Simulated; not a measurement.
# Optical spectrum of H2PtO2 (model structure), level by level

How far do the settings move the optical read-outs of H2PtO2 (model structure)? The cell was made here by substitution or stacking, whether or not such a phase is known.

Calculated with an electronic-structure code; DFT, PBE, plane-wave PAW, default files, scalar-relativistic, independent-particle optical response without local fields.

## 1. Set-up

The cell holds 5 atoms: 1 Pt, 2 O and 2 H. Cell: a = 3.262 Å, b = 3.262 Å, c = 32.034 Å, α = 90.0°, β = 90.0°, γ = 60.4°. All Ni replaced by Pt in a single layer of NiH2O2. Vacuum lies along c. The height across the vacuum is the one that the program set for its solve, not the one typed.

## 2. Relaxation

The structure was built or cut out here, so it is relaxed before any spectrum is computed.

This step: DFT, PBE, plane-wave PAW, default files, scalar-relativistic, relaxation.

Input file input.yaml:

```yaml
crystal:
  lattice:
    - [3.26174914, 0.0, 0.0]
    - [1.61134631, 2.83594261, 0.0]
    - [0.0, 0.0, 19.98172411]
  atoms:
    - { symbol: Pt, position: [0.33172704, 0.33172704, 0.5] }
    - { symbol: O, position: [0.66345408, 0.66345408, 0.44725202] }
    - { symbol: O, position: [0.0, 0.0, 0.55274798] }
    - { symbol: H, position: [0.66348674, 0.66348674, 0.39698205] }
    - { symbol: H, position: [0.99996735, 0.99996735, 0.60301795] }
  periodic: [true, true, false]
kpoints:
  mp_grid: { grid: [9, 9, 1] }
scf:
  occupations: { method: fermi_dirac, width: 0.05 }
hamiltonian:
  xc: pbe
  pseudopotentials: { kind: paw }
output:
  forces: true
  stress: true
relax:
  f_tol: 0.02
  max_steps: 50
  cell: {}
```

Launch:

```sh
$ dft run input.yaml --threads 4 --pin off --max-ram 8192MiB --backend cpu --events-out ev --progress --plain --runs-dir out
```

Numbers of over 12 decimals in the logs are rounded to 6 here.

Output:

```text
[...]
cell:  # Å, volume = 383.6841 Å³
    - [3.617692, -0.174814, 0]
    - [1.635194, 3.231779, 0]
    - [0, 0, 32.033905]
  atoms:
    - { symbol: Pt, position: [0.331727, 0.331727042, 0.311884] }
    - { symbol: O, position: [0.646584, 0.646584, 0.287983] }
    - { symbol: O, position: [0.016870, 0.016870, 0.335785] }
    - { symbol: H, position: [0.646661, 0.646661, 0.257534] }
    - { symbol: H, position: [1.016794, 1.016794, 0.366234] }
[key lines of the parts left out:]
SCF converged after 7 iterations
Free energy (F): -13686.210339 eV
Fermi energy:    -2.497250 eV
P = ½ c Tr σ = 0.0371 N/m
```

Elapsed: 17 s, on 4 threads of AMD EPYC 9R45, shared host; peak memory 0.87 GiB; 60 s of CPU time.

With the open boundary the program solves in a cell lengthened to 32.0 Å along the normal; volumes below are of that cell.

Relaxation path:

```csv
step,energy less that of the first step (eV),largest force component (eV/Å),volume (Å³)
1,0.0000,0.8044,296.32
2,-0.4113,0.5661,324.94
3,-0.6268,0.0651,354.68
4,-0.6300,0.0568,362.81
5,-0.6378,0.0359,361.05
6,-0.6136,0.3414,357.72
7,-0.6420,0.0377,360.63
8,-0.6364,0.1365,359.91
9,-0.6449,0.0080,361.07
10,-0.6446,0.0071,361.53
11,-0.6448,0.0036,361.30
12*,-0.7897,0.0155,361.30
13,-0.8174,0.0241,373.66
14,-0.8154,0.1745,383.53
15,-0.8231,0.0528,381.88
16,-0.8233,0.0207,381.88
17,-0.8233,0.0049,381.81
18*,-0.8424,0.0073,381.81
19,-0.8421,0.0182,383.68
20*,-0.8433,0.0185,383.68
```

Relaxation steps marked * repeat the geometry before them on a plane-wave basis chosen anew for their cell, so energy and pressure can jump there. Relaxation steps 6, 8 were tried and not accepted.

Forces are held to the 4 operations that the run works with; a distortion that breaks them can't arise in this run.

```csv
cell as run,before,after,change
a (Å),3.262,3.622,+11.0 %
b (Å),3.262,3.622,+11.0 %
γ (°),60.40,65.93,+9.2 %
```

The atoms that moved most (Å, along periodic axes as changes of fractional coordinates times the final cell, across vacuum about the mean position):

```csv
atom,dx,dy,dz,length
H5,0.088,0.051,-0.317,0.333
H4,-0.088,-0.051,0.317,0.333
O2,-0.089,-0.052,0.288,0.306
O3,0.089,0.052,-0.288,0.306
```

The relaxation ends with a largest force component of 0.018 eV/Å.

## 3. Spectrum

With the density converged, the vertical transitions are summed over the zone.

This step: DFT, PBE, plane-wave PAW, default files, scalar-relativistic, independent-particle optical response without local fields.

Input file input.yaml:

```yaml
crystal:
  lattice:
    - [3.6176921598, -0.174814106, 0.0]
    - [1.6351938517, 3.2317793245, 0.0]
    - [0.0, 0.0, 18.48]
  atoms:
    - { symbol: Pt, position: [0.331727042, 0.331727042, 0.5] }
    - { symbol: O, position: [0.6465844378, 0.6465844378, 0.4585694322] }
    - { symbol: O, position: [0.0168696462, 0.0168696462, 0.5414305678] }
    - { symbol: H, position: [0.6466605197, 0.6466605197, 0.4057876322] }
    - { symbol: H, position: [1.0167935643, 1.0167935643, 0.5942123678] }
kpoints:
  mp_grid: { grid: [11, 11, 1] }
scf:
  occupations: { method: fermi_dirac, width: 0.05 }
hamiltonian:
  xc: pbe
  pseudopotentials: { kind: paw }
output:
  optics:
    e_range: [0, 12]
    de: 0.05
    sigma: 0.05
    drude_damping: 0.1
    nscf_kmesh: { grid: [16, 16, 1] }
    bands: { spectra_wanted_up_to: 12 }
```

Output:

```text
[...]
Crystal: 5 atoms, lattice volume = 221.343 Å³
Basis set: ecut = 420 eV, 4301 PW (Γ)
Bands: 21, of which v1, the nominal top of the filled ones, is band 16 counted from 1 (15 counted from 0)
[...]
k-points: 36 of 121
[...]
SCF 1 converged in 10 iterations: F = -13686.214060 eV  dr2 = 1.24e-12
[...]
SCF converged after 10 iterations
Free energy (F): -13686.214060 eV
[...]
Fermi energy:    0.009986 eV
[...]
(head of the table of spectra)
# intraband_term = drude
# n_periodic_directions = 2
# eps1_interband_at_0(xx yy zz xy xz yz) = 9.581668 16.838033 1.842343 -6.385541 0.013250 0.007711
# eps1_interband_at_0_completed(xx yy zz) = 9.658538 16.918245 1.911504
# k_sum = mesh_cells
# eps2_relative_error = 0.0017
# drude_weight_relative_error = 0.0023
# eps1_interband_at_0_relative_error = 0.0139
# f_sum_interband_n_eff(xx yy zz) = 13.065454 12.279085 14.756319
# f_sum_interband_n_eff_momentum_only(xx yy zz) = 10.774157 10.116689 12.357168
# fermi_ev = 0.019025
# fermi_mp_grid = 16 16 1
# fermi_mp_shift = 0 0 0
# occupation_method = fermi_dirac
# smearing_width_ev = 5e-2
# drude_damping_ev = 1e-1
# drude_plasma_energy_squared_ev2(xx yy zz xy xz yz) = 3.161638 4.046923 0.000000 -0.779044 0.000000 0.000000
# drude_plasma_energy_ev(xx yy zz) = 1.778099 2.011697 0.000000
# f_sum_intraband_n_eff(xx yy zz) = 0.507532 0.649645 0.000000
# f_sum_n_eff(xx yy zz) = 13.572985 12.928730 14.756319 of n_electrons = 32.000000
```

Run time: 23 s. Hardware: 4 threads; peak memory 2 GiB; 82 s of CPU time.

Read-outs, printed or worked out from the files:

* strongest absorbance peak: 5.963 eV
* peak absorbance: 7.798 %
* bands summed: 57
* spectra valid up to: 18.06 eV
* program's estimate of the k-sum error in Im epsilon: 0.17 %
* electrons in the f-sum: 13.57

The absorbance of the free sheet has structure finer than the step of the table below, so its rows give means over 0.25 eV, whole bins alone (the curve runs from 0.3 to 12 eV). Peaks (eV: height): E ∥ x 1.450: 4.62, 4.450: 5.21, 5.950: 7.77, 7.950: 6.24, 8.950: 6.63, 10.300: 7.12, 11.500: 5.55; E ∥ y 4.300: 5.66, 4.500: 5.33, 5.950: 5.61, 7.950: 3.97, 8.950: 4.51, 10.350: 5.46, 11.450: 6.46.

Absorbance of the free sheet against photon energy; means over each step:

```csv
photon energy (eV),E ∥ x (%),E ∥ y (%)
0.50,1.38,1.95
0.75,0.737,0.895
1.00,0.906,0.652
1.25,1.85,0.841
1.50,3.71,1.58
1.75,3.63,2.25
2.00,2.81,2.42
2.25,2.06,2.59
2.50,1.58,2.47
2.75,1.27,2.22
3.00,0.664,0.951
3.25,0.702,0.572
3.50,0.874,0.769
3.75,0.905,0.840
4.00,1.47,2.37
4.25,3.17,4.18
4.50,4.71,4.75
4.75,4.09,4.38
5.00,3.84,3.83
5.25,4.18,3.81
5.50,5.07,4.44
5.75,5.94,4.54
6.00,6.61,4.87
6.25,3.91,2.93
6.50,3.50,2.69
6.75,3.48,2.79
7.00,3.45,2.91
7.25,3.88,3.28
7.50,4.25,3.54
7.75,4.73,3.52
8.00,5.55,3.61
8.25,4.72,3.40
8.50,3.26,2.51
8.75,3.47,2.36
9.00,5.89,4.04
9.25,4.06,2.91
9.50,3.09,2.33
9.75,3.95,2.57
10.00,4.99,3.67
10.25,6.60,5.01
10.50,5.64,4.60
10.75,4.90,3.57
11.00,4.95,4.22
11.25,5.00,5.09
11.50,5.27,5.73
11.75,3.86,3.80
```

## 4. Sum at the mesh points, 15×15×1

Without k·p interpolation the sum runs over the mesh points alone, as most programs do it; it is cheaper and noisier.

Changes to input.yaml since step 3:

```diff
@@ -24,3 +24,4 @@
     drude_damping: 0.1
-    nscf_kmesh: { grid: [16, 16, 1] }
+    nscf_kmesh: { grid: [15, 15, 1] }
+    kdotp_interpolation: "off"
     bands: { spectra_wanted_up_to: 12 }
```

Output:

```text
[...]
Crystal: 5 atoms, lattice volume = 221.343 Å³
Basis set: ecut = 420 eV, 4301 PW (Γ)
Bands: 21, of which v1, the nominal top of the filled ones, is band 16 counted from 1 (15 counted from 0)
[...]
k-points: 36 of 121
[...]
SCF 1 converged in 10 iterations: F = -13686.214060 eV  dr2 = 1.24e-12
[...]
SCF converged after 10 iterations
Free energy (F): -13686.214060 eV
[...]
Fermi energy:    0.009986 eV
[...]
(head of the table of spectra)
# intraband_term = drude
# n_periodic_directions = 2
[...]
# eps1_interband_at_0_completed(xx yy zz) = 9.247097 16.338362 1.911156
# k_sum = mesh_points (output.optics.kdotp_interpolation: off)
# f_sum_interband_n_eff(xx yy zz) = 13.091405 12.299179 14.761722
# f_sum_interband_n_eff_momentum_only(xx yy zz) = 10.794593 10.132104 12.360555
# fermi_ev = 0.018079
# fermi_mp_grid = 15 15 1
# fermi_mp_shift = 0 0 0
# occupation_method = fermi_dirac
# smearing_width_ev = 5e-2
# intraband_participation_number = 47.695691 of 225 mesh points
# intraband_mesh_spread = 0.777864
# drude_damping_ev = 1e-1
[...]
# drude_plasma_energy_ev(xx yy zz) = 1.703720 1.969721 0.000000
# intraband_mesh_error_estimate(xx yy zz lowest highest) = -0.069028 -0.040385 none -0.091458 -0.030259
# f_sum_intraband_n_eff(xx yy zz) = 0.465959 0.622818 0.000000
# f_sum_n_eff(xx yy zz) = 13.557364 12.921996 14.761722 of n_electrons = 32.000000
```

It took 13 s on 4 threads; peak memory 1.2 GiB; 52 s of CPU time.

Read-outs, printed or worked out from the files:

```
spectra valid up to    : 18.20 eV
electrons in the f-sum : 13.56
```

The sum runs over mesh points 0.13 Å⁻¹ apart with no interpolation, so peaks are partly noise of the mesh, and the Drude plasma energy, a sum over the Fermi surface, isn't converged.

The absorbance of the free sheet, E ∥ x has structure finer than the step of the table below, so its rows give means over 0.5 eV, whole bins alone (the curve runs from 0.3 to 12 eV). Peaks (eV: height): base run 1.45: 4.62, 4.45: 5.21, 5.95: 7.77, 7.95: 6.24, 8.95: 6.63, 10.30: 7.12, 11.50: 5.55; sum at the mesh points, 15×15×1 5.95: 8.74, 7.95: 6.92, 8.90: 6.53, 9.15: 6.41, 10.10: 6.90, 10.35: 7.77, 11.15: 6.58.

The runs together, line E ∥ x. Absorbance of the free sheet, E ∥ x against photon energy; means over each step:

```csv
photon energy (eV),base run (%),"sum at the mesh points, 15×15×1 (%)"
1.0,0.984,0.978
1.5,3.40,3.36
2.0,2.81,2.84
2.5,1.57,1.56
3.0,0.807,0.832
3.5,0.862,0.761
4.0,1.56,1.62
4.5,4.39,4.52
5.0,3.90,3.61
5.5,4.96,5.18
6.0,5.94,5.86
6.5,3.60,3.59
7.0,3.53,3.62
7.5,4.22,4.09
8.0,5.26,5.24
8.5,3.45,3.52
9.0,5.15,5.18
9.5,3.33,3.37
10.0,5.12,4.97
10.5,5.83,5.76
11.0,4.95,5.05
11.5,4.86,4.79
```

## 5. Spin-orbit coupling

Spin-orbit coupling splits p, d and f bands, most on heavy atoms, and doubles the states to solve for.

This step: DFT, PBE, plane-wave PAW, default files, with spin-orbit coupling, independent-particle optical response without local fields.

Changes to input.yaml since step 4:

```diff
@@ -17,3 +17,6 @@
   xc: pbe
-  pseudopotentials: { kind: paw }
+  pseudopotentials: { kind: paw_fr }
+magnetization:
+  noncollinear: true
+  spin_orbit: true
 output:
@@ -24,4 +27,3 @@
     drude_damping: 0.1
-    nscf_kmesh: { grid: [15, 15, 1] }
-    kdotp_interpolation: "off"
+    nscf_kmesh: { grid: [16, 16, 1] }
     bands: { spectra_wanted_up_to: 12 }
```

Output:

```text
[...]
Crystal: 5 atoms, lattice volume = 221.343 Å³
Basis set: ecut = 420 eV, 4301 PW (Γ)
Bands: 42, of which v1, the nominal top of the filled ones, is band 32 counted from 1 (31 counted from 0)
[...]
k-points: 36 of 121
[...]
SCF 1 converged in 12 iterations: F = -13720.856868 eV  dr2 = 1.15e-12
[...]
SCF converged after 12 iterations
Magnetization: |M| = 0.0000 μB,  M = (+0.0000, +0.0000, +0.0000) μB
[...]
Free energy (F): -13720.856868 eV
[...]
Fermi energy:    0.094132 eV
[...]
(head of the table of spectra)
# intraband_term = drude
# n_periodic_directions = 2
[...]
# eps1_interband_at_0_completed(xx yy zz) = 6.851350 9.400743 1.935318
# k_sum = mesh_cells
# eps2_relative_error = 0.0094
# drude_weight_relative_error = 0.0068
# eps1_interband_at_0_relative_error = 0.0138
# f_sum_interband_n_eff(xx yy zz) = 13.085843 12.367005 14.692915
# f_sum_interband_n_eff_momentum_only(xx yy zz) = 10.889532 10.297542 12.366415
# fermi_ev = 0.095139
# fermi_mp_grid = 16 16 1
# fermi_mp_shift = 0 0 0
# occupation_method = fermi_dirac
# smearing_width_ev = 5e-2
# drude_damping_ev = 1e-1
[...]
# drude_plasma_energy_ev(xx yy zz) = 1.541275 1.726788 0.000000
# f_sum_intraband_n_eff(xx yy zz) = 0.381339 0.478663 0.000000
# f_sum_n_eff(xx yy zz) = 13.467183 12.845667 14.692915 of n_electrons = 32.000000
```

The job ended after 2.2 min (4 threads; peak memory 3.8 GiB; 7.8 min of CPU time).

Read-outs, printed or worked out from the files:

```
strongest absorbance peak                           : 6.047 eV
peak absorbance                                     : 7.470 %
bands summed                                        : 113
spectra valid up to                                 : 17.71 eV
program's estimate of the k-sum error in Im epsilon : 0.94 %
electrons in the f-sum                              : 13.47
```

The absorbance of the free sheet, E ∥ x has structure finer than the step of the table below, so its rows give means over 0.5 eV, whole bins alone (the curve runs from 0.3 to 12 eV). Peaks (eV: height): base run 1.45: 4.62, 4.45: 5.21, 5.95: 7.77, 7.95: 6.24, 8.95: 6.63, 10.30: 7.12, 11.50: 5.55; spin-orbit coupling 0.40: 5.78, 5.60: 5.90, 6.05: 7.47, 8.30: 5.25, 9.05: 5.21, 10.35: 6.65, 11.55: 6.05.

The runs together, line E ∥ x. Table of absorbance of the free sheet, E ∥ x by photon energy; means over each step:

```csv
photon energy (eV),base run (%),spin-orbit coupling (%)
1.0,0.984,1.26
1.5,3.40,2.95
2.0,2.81,1.56
2.5,1.57,2.38
3.0,0.807,1.74
3.5,0.862,1.02
4.0,1.56,1.55
4.5,4.39,3.81
5.0,3.90,4.26
5.5,4.96,5.02
6.0,5.94,5.87
6.5,3.60,3.80
7.0,3.53,3.47
7.5,4.22,4.17
8.0,5.26,4.77
8.5,3.45,4.64
9.0,5.15,4.66
9.5,3.33,3.92
10.0,5.12,5.15
10.5,5.83,5.80
11.0,4.95,5.20
11.5,4.86,5.18
```

The strongest peak goes from 5.96 to 6.05 eV, at 5.8 times the base run's time.

## 6. One more variant

In this try the input is made faulty on purpose, to show what that does.

This step: DFT, PBE, plane-wave PAW, default files, scalar-relativistic, independent-particle optical response without local fields.

Changes to input.yaml since step 5:

```diff
@@ -15,8 +15,7 @@
   occupations: { method: fermi_dirac, width: 0.05 }
+  max_iter: 75
 hamiltonian:
   xc: pbe
-  pseudopotentials: { kind: paw_fr }
-magnetization:
-  noncollinear: true
-  spin_orbit: true
+  pseudopotentials: { kind: paw }
+  hubbard: { sites: [{ species: O, l: f, u_eff: 30.0 }] }
 output:
```

Output:

```text
Error: inconsistent input (hamiltonian.hubbard.sites[].l, hamiltonian.hubbard.sites[].shell): the file of O doesn't list 4f, and it can't be added: PBE doesn't bind the shell 4f of the free atom, whose level lies at +1.15 eV. Type an atom or ion with it (hamiltonian.pseudopotentials.projection_atoms), take another file or name another shell
```

Elapsed: 0.05 s, on 4 threads; peak memory 0.13 GiB.

The run ended with an error.

The program's message: “Error: inconsistent input (hamiltonian.hubbard.sites[].l, hamiltonian.hubbard.sites[].shell): the file of O doesn't list 4f, and it can't be added: PBE doesn't bind the shell 4f of the free atom, whos …”

The change that led to it: hamiltonian.hubbard.

The base run's input doesn't have this fault.

## 7. Open boundary along the normal

Images of the sheet along the normal can still act on each other, so their distance or their coupling is changed.

Changes to input.yaml since step 6:

```diff
@@ -11,2 +11,3 @@
     - { symbol: H, position: [1.0167935643, 1.0167935643, 0.5942123678] }
+  periodic: [true, true, false]
 kpoints:
@@ -15,3 +16,2 @@
   occupations: { method: fermi_dirac, width: 0.05 }
-  max_iter: 75
 hamiltonian:
@@ -19,3 +19,2 @@
   pseudopotentials: { kind: paw }
-  hubbard: { sites: [{ species: O, l: f, u_eff: 30.0 }] }
 output:
```

Output:

```text
[...]
Crystal: 5 atoms, lattice volume = 368.476 Å³
Basis set: ecut = 420 eV, 7171 PW (Γ)
Bands: 21, of which v1, the nominal top of the filled ones, is band 16 counted from 1 (15 counted from 0)
[...]
k-points: 36 of 121
[...]
SCF 1 converged in 10 iterations: F = -13686.213993 eV  dr2 = 3.14e-12
[...]
SCF converged after 10 iterations
Free energy (F): -13686.213993 eV
[...]
Fermi energy:    -2.519590 eV
[...]
(head of the table of spectra)
# intraband_term = drude
# n_periodic_directions = 2
[...]
# eps1_interband_at_0_completed(xx yy zz) = 6.200820 10.561977 1.547496
# k_sum = mesh_cells
# eps2_relative_error = 0.0017
# drude_weight_relative_error = 0.0020
# eps1_interband_at_0_relative_error = 0.0140
# f_sum_interband_n_eff(xx yy zz) = 12.936825 12.166227 14.721458
# f_sum_interband_n_eff_momentum_only(xx yy zz) = 10.668838 10.025320 12.336726
# fermi_ev = -2.510578
# fermi_mp_grid = 16 16 1
# fermi_mp_shift = 0 0 0
# occupation_method = fermi_dirac
# smearing_width_ev = 5e-2
# drude_damping_ev = 1e-1
[...]
# drude_plasma_energy_ev(xx yy zz) = 1.377931 1.558927 0.000000
# f_sum_intraband_n_eff(xx yy zz) = 0.507399 0.649450 0.000000
# f_sum_n_eff(xx yy zz) = 13.444224 12.815677 14.721458 of n_electrons = 32.000000
```

Run time: 38 s. Hardware: 4 threads; peak memory 2.4 GiB; 2.5 min of CPU time.

This step gave:

* strongest absorbance peak: 5.962 eV
* peak absorbance: 7.684 %
* bands summed: 76
* spectra valid up to: 17.67 eV
* program's estimate of the k-sum error in Im epsilon: 0.17 %
* electrons in the f-sum: 13.44

[end of part 1 of 2]

[Logs are printed without paths, hosts, clocks, repeated set-up lines and the standing remarks that a program may print on its own settings, such as how far it seeks lower states.]

[Hosts, paths, dates, database ids (printed as entryN), source tags and the programs' standing remarks are cut or masked in the printed files.]
